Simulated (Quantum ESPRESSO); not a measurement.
# ZrO2 (Cubic zirconia): a mode Grüneisen parameter, worked out

Aim: the Grüneisen parameter and the pressure coefficient of an optical mode of ZrO2 (Cubic zirconia).

Calculated with Quantum ESPRESSO 7.5; DFT LDA, scalar-relativistic, plane waves, JTH PAW pseudopotentials.

The database entry behind the starting cell differs from later determinations by our own check (about 0.5 % short), so it need not match the best structure at ambient conditions.

### 1. The relaxed structure

It takes space group Fm-3m (No. 225, cubic). The conventional cell has a = 5.023 Å, b = 5.023 Å, c = 5.023 Å, α = 90.00°, β = 90.00°, γ = 90.00°. Nearest to Zr lie 8 O at 2.18 Å. Nearest to O lie 4 Zr at 2.18 Å. Farther neighbours and most contacts between anions are not listed.

As a file:

```
Zr O
1.0
    -2.51171    0.00000    2.51171
     0.00000    2.51171    2.51171
    -2.51171    2.51171    0.00000
Zr O
1 2
Direct
  0.00000 0.00000 0.00000
  0.75000 0.75000 0.75000
  0.25000 0.25000 0.25000
```

This is the cell after its relaxation at this level of theory, not the database cell from which that began.

### 2. Runs at several volumes

The relaxed cell is scaled uniformly; in this structure symmetry fixes all atoms, so nothing has to be relaxed anew. Each volume gets a ground state and a response at Γ. The mode followed is the highest one without the macroscopic field, of symmetry T2g; longitudinal polar modes lie higher. Cutoff 60 Ry, k mesh 8×8×8.

From the response at V/V₀ = 0.94:

What it wrote:

```text
[banners, grids, parts of the stress and lines that vanish by symmetry left out]
Program PHONON v.7.5
     Reading xml data from directory:

[...]
Exchange-correlation= PW
                           (   1   4   0   0   0   0   0)
[...]
kinetic-energy cut-off    =      60.0000  Ry
     charge density cut-off    =     480.0000  Ry
     convergence threshold     =      1.0E-18
[...]
Exchange-correlation= PW
                           (   1   4   0   0   0   0   0)
[...]
q = (   0.0000000   0.0000000   0.0000000 )
     49 Sym.Ops. (with q -> -q+G )
     G cutoff =  525.6961  (  35749 G-vectors)     FFT grid: ( 45, 45, 45)
     G cutoff =  262.8481  (  12627 G-vectors)  smooth grid: ( 36, 36, 36)
     number of k points=    29
[...]
Mode symmetry, O_h (m-3m)  point group:
[...]
Dielectric constant
[...]
End of electric fields calculation
          Dielectric constant in cartesian axis
          (       5.761965395      -0.000000000      -0.000000000 )
          (      -0.000000000       5.761965395       0.000000000 )
          (      -0.000000000       0.000000000       5.761965395 )
          Effective charges (d Force / dE) in cartesian axis without acoustic sum rule applied (asr)
           atom    1  Zr    Mean Z*:        5.75887
      Ex  (        5.75887        0.00000        0.00000 )
      Ey  (        0.00000        5.75887       -0.00000 )
      Ez  (        0.00000       -0.00000        5.75887 )
           atom    2  O     Mean Z*:       -2.87500
      Ex  (       -2.87500        0.00000        0.00000 )
      Ey  (        0.00000       -2.87500       -0.00000 )
      Ez  (        0.00000       -0.00000       -2.87500 )
           atom    3  O     Mean Z*:       -2.87500
      Ex  (       -2.87500        0.00000        0.00000 )
      Ey  (        0.00000       -2.87500       -0.00000 )
      Ez  (        0.00000       -0.00000       -2.87500 )
          Effective charges Sum: Mean:        0.00887
[...]
Effective charges (d Force / dE) in cartesian axis with asr applied:
           atom    1  Zr    Mean Z*:        5.75591
[...]
atom    2  O     Mean Z*:       -2.87796
[...]
atom    3  O     Mean Z*:       -2.87796
[...]
Representation #   1 modes #   1   2   3
[...]
End of self-consistent calculation
     Convergence has been achieved
     Representation #   2 modes #   4   5   6
[...]
End of self-consistent calculation
     Convergence has been achieved
     Representation #   3 modes #   7   8   9
[...]
End of self-consistent calculation
     Convergence has been achieved
[...]
Dielectric constant in cartesian axis
          (       5.761965395      -0.000000000      -0.000000000 )
          (      -0.000000000       5.761965395       0.000000000 )
          (      -0.000000000       0.000000000       5.761965395 )
          Effective charges (d Force / dE) in cartesian axis without acoustic sum rule applied (asr)
           atom    1  Zr    Mean Z*:        5.75887
      Ex  (        5.75887        0.00000        0.00000 )
      Ey  (        0.00000        5.75887       -0.00000 )
      Ez  (        0.00000       -0.00000        5.75887 )
           atom    2  O     Mean Z*:       -2.87500
      Ex  (       -2.87500        0.00000        0.00000 )
      Ey  (        0.00000       -2.87500       -0.00000 )
      Ez  (        0.00000       -0.00000       -2.87500 )
           atom    3  O     Mean Z*:       -2.87500
      Ex  (       -2.87500        0.00000        0.00000 )
      Ey  (        0.00000       -2.87500       -0.00000 )
      Ez  (        0.00000       -0.00000       -2.87500 )
          Effective charges Sum: Mean:        0.00887
[...]
Effective charges (d Force / dE) in cartesian axis with asr applied:
           atom    1  Zr    Mean Z*:        5.75591
[...]
atom    2  O     Mean Z*:       -2.87796
[...]
atom    3  O     Mean Z*:       -2.87796
[...]
q = (    0.000000000   0.000000000   0.000000000 )
[...]
freq (    1) =      -0.027735 [THz] =      -0.925140 [cm-1]
     freq (    2) =      -0.027735 [THz] =      -0.925140 [cm-1]
     freq (    3) =      -0.027735 [THz] =      -0.925140 [cm-1]
     freq (    4) =       9.947190 [THz] =     331.802558 [cm-1]
     freq (    5) =       9.947190 [THz] =     331.802558 [cm-1]
     freq (    6) =       9.947190 [THz] =     331.802558 [cm-1]
     freq (    7) =      19.111643 [THz] =     637.495789 [cm-1]
     freq (    8) =      19.111643 [THz] =     637.495789 [cm-1]
     freq (    9) =      19.111643 [THz] =     637.495789 [cm-1]
[...]
Mode symmetry, O_h (m-3m)  point group:
     freq (   1-   3) =         -0.9  [cm-1]   --> T_1u G_15  G_4- I
     freq (   4-   6) =        331.8  [cm-1]   --> T_1u G_15  G_4- I
     freq (   7-   9) =        637.5  [cm-1]   --> T_2g G_25' G_5+ R

   JOB DONE.
```

One volume, V/V₀ = 1.03, is held back as a test.

```csv
V/V₀,volume (Å³/atom),pressure (GPa),ω (cm⁻¹)
0.94,9.930,18.58,637.50
0.97,10.247,8.32,608.58
1,10.564,-0.46,581.33
1.03,10.881,-7.97,held back
1.06,11.198,-14.40,531.33
```

### 3. The fit

The mode Grüneisen parameter is γ = −d ln ω / d ln V.

```
ln(V/V₀)    ln ω
 -0.0619  6.4576
 -0.0305  6.4111
  0.0000  6.3653
  0.0583  6.2754
```

A straight line through these points has the slope -1.518, so γ = 1.52; at V/V₀ = 1.03 it predicts ω = exp(6.3644 − 0.0449) = 555.32 cm⁻¹.

A parabola of pressure against ln V through V/V₀ = 0.97, 1 and 1.03 gives the bulk modulus B = −dP/d ln V = 271 GPa at V₀. With ω₀ from the fitted line the pressure coefficient follows as dω/dP = γ ω₀ / B = 1.52 × 580.8 / 271 = 3.25 cm⁻¹/GPa.

### 4. The run that was held back

What it wrote:

```text
[banners, grids, parts of the stress and lines that vanish by symmetry left out]
[banner, memory and clock lines left out]
Program PHONON v.7.5

[...]
Exchange-correlation= PW
                           (   1   4   0   0   0   0   0)
[...]
kinetic-energy cut-off    =      60.0000  Ry
     charge density cut-off    =     480.0000  Ry
     convergence threshold     =      1.0E-18
[...]
Exchange-correlation= PW
                           (   1   4   0   0   0   0   0)
[...]
q = (   0.0000000   0.0000000   0.0000000 )
     49 Sym.Ops. (with q -> -q+G )
     G cutoff =  558.7373  (  39189 G-vectors)     FFT grid: ( 48, 48, 48)
     G cutoff =  279.3687  (  13803 G-vectors)  smooth grid: ( 36, 36, 36)
     number of k points=    29
[...]
Mode symmetry, O_h (m-3m)  point group:
[...]
Dielectric constant
[...]
End of electric fields calculation
          Dielectric constant in cartesian axis
          (       5.835004688      -0.000000000      -0.000000000 )
          (      -0.000000000       5.835004688       0.000000000 )
          (      -0.000000000       0.000000000       5.835004688 )
          Effective charges (d Force / dE) in cartesian axis without acoustic sum rule applied (asr)
           atom    1  Zr    Mean Z*:        5.72892
      Ex  (        5.72892        0.00000        0.00000 )
      Ey  (        0.00000        5.72892        0.00000 )
      Ez  (       -0.00000        0.00000        5.72892 )
           atom    2  O     Mean Z*:       -2.85994
      Ex  (       -2.85994       -0.00000       -0.00000 )
[...]
(      -0.000000000       0.000000000       5.835004688 )
          Effective charges (d Force / dE) in cartesian axis without acoustic sum rule applied (asr)
           atom    1  Zr    Mean Z*:        5.72892
      Ex  (        5.72892        0.00000        0.00000 )
      Ey  (        0.00000        5.72892        0.00000 )
      Ez  (       -0.00000        0.00000        5.72892 )
           atom    2  O     Mean Z*:       -2.85994
      Ex  (       -2.85994       -0.00000       -0.00000 )
      Ey  (        0.00000       -2.85994       -0.00000 )
      Ez  (       -0.00000       -0.00000       -2.85994 )
           atom    3  O     Mean Z*:       -2.85994
      Ex  (       -2.85994        0.00000       -0.00000 )
      Ey  (        0.00000       -2.85994        0.00000 )
      Ez  (       -0.00000        0.00000       -2.85994 )
          Effective charges Sum: Mean:        0.00903
[...]
Effective charges (d Force / dE) in cartesian axis with asr applied:
           atom    1  Zr    Mean Z*:        5.72591
[...]
atom    2  O     Mean Z*:       -2.86295
[...]
atom    3  O     Mean Z*:       -2.86295
[...]
q = (    0.000000000   0.000000000   0.000000000 )
[...]
freq (    1) =      -0.028461 [THz] =      -0.949354 [cm-1]
     freq (    2) =      -0.028461 [THz] =      -0.949354 [cm-1]
     freq (    3) =      -0.028461 [THz] =      -0.949354 [cm-1]
     freq (    4) =       6.952652 [THz] =     231.915517 [cm-1]
     freq (    5) =       6.952652 [THz] =     231.915517 [cm-1]
     freq (    6) =       6.952652 [THz] =     231.915517 [cm-1]
     freq (    7) =      16.657429 [THz] =     555.632007 [cm-1]
     freq (    8) =      16.657429 [THz] =     555.632007 [cm-1]
     freq (    9) =      16.657429 [THz] =     555.632007 [cm-1]
[...]
Mode symmetry, O_h (m-3m)  point group:
     freq (   1-   3) =         -0.9  [cm-1]   --> T_1u G_15  G_4- I
     freq (   4-   6) =        231.9  [cm-1]   --> T_1u G_15  G_4- I
     freq (   7-   9) =        555.6  [cm-1]   --> T_2g G_25' G_5+ R
```

It gives 555.63 cm⁻¹ against the predicted 555.32 cm⁻¹, a miss of 0.3 cm⁻¹.

### 5. Outcome

```
mode Grüneisen parameter : 1.518
bulk modulus             : 271 GPa
pressure coefficient     : 3.25 cm⁻¹/GPa
```

**Reading.** The highest optical mode of ZrO2 (Cubic zirconia) without the LO-TO term stiffens by 3.25 cm⁻¹ a GPa near the relaxed volume, with γ = 1.52. The power law meets all 5 runs within 0.09 %; between neighbouring volumes γ runs from 1.48 to 1.56. Such a coefficient turns a measured shift of this mode into a hydrostatic stress; uniaxial or biaxial stress splits the mode and needs deformation potentials. These are harmonic values at zero temperature for the structure held cubic, which a run at Γ can't show to be stable; the bulk modulus rests on three points.

Wall times in the study that this comes from, which may hold more runs than are used here (LDA, ZrO2, 3 atoms, k-mesh 8×8×8, cutoff 60 Ry), all on 4 MPI ranks of Arm Neoverse V2, shared host:

| program | run | runs | wall time |
| --- | --- | --- | --- |
| Quantum ESPRESSO's pw.x | SCF | 5 | 7.5 to 9.8 s each |
| Quantum ESPRESSO's ph.x | phonons by linear response | 5 | 1.9 to 2.1 min each |

Each time is that of one step. Some steps read the files of earlier runs, which need not all be listed here.

[Host names and launcher messages were left out of these logs when they were recorded.]

[Logs are printed without paths, hosts, clocks, repeated set-up lines and the standing remarks that a program may print on its own settings, such as how far it seeks lower states.]

[Hosts, paths, dates, database ids (printed as entryN), source tags and the programs' standing remarks are cut or masked in the printed files.]
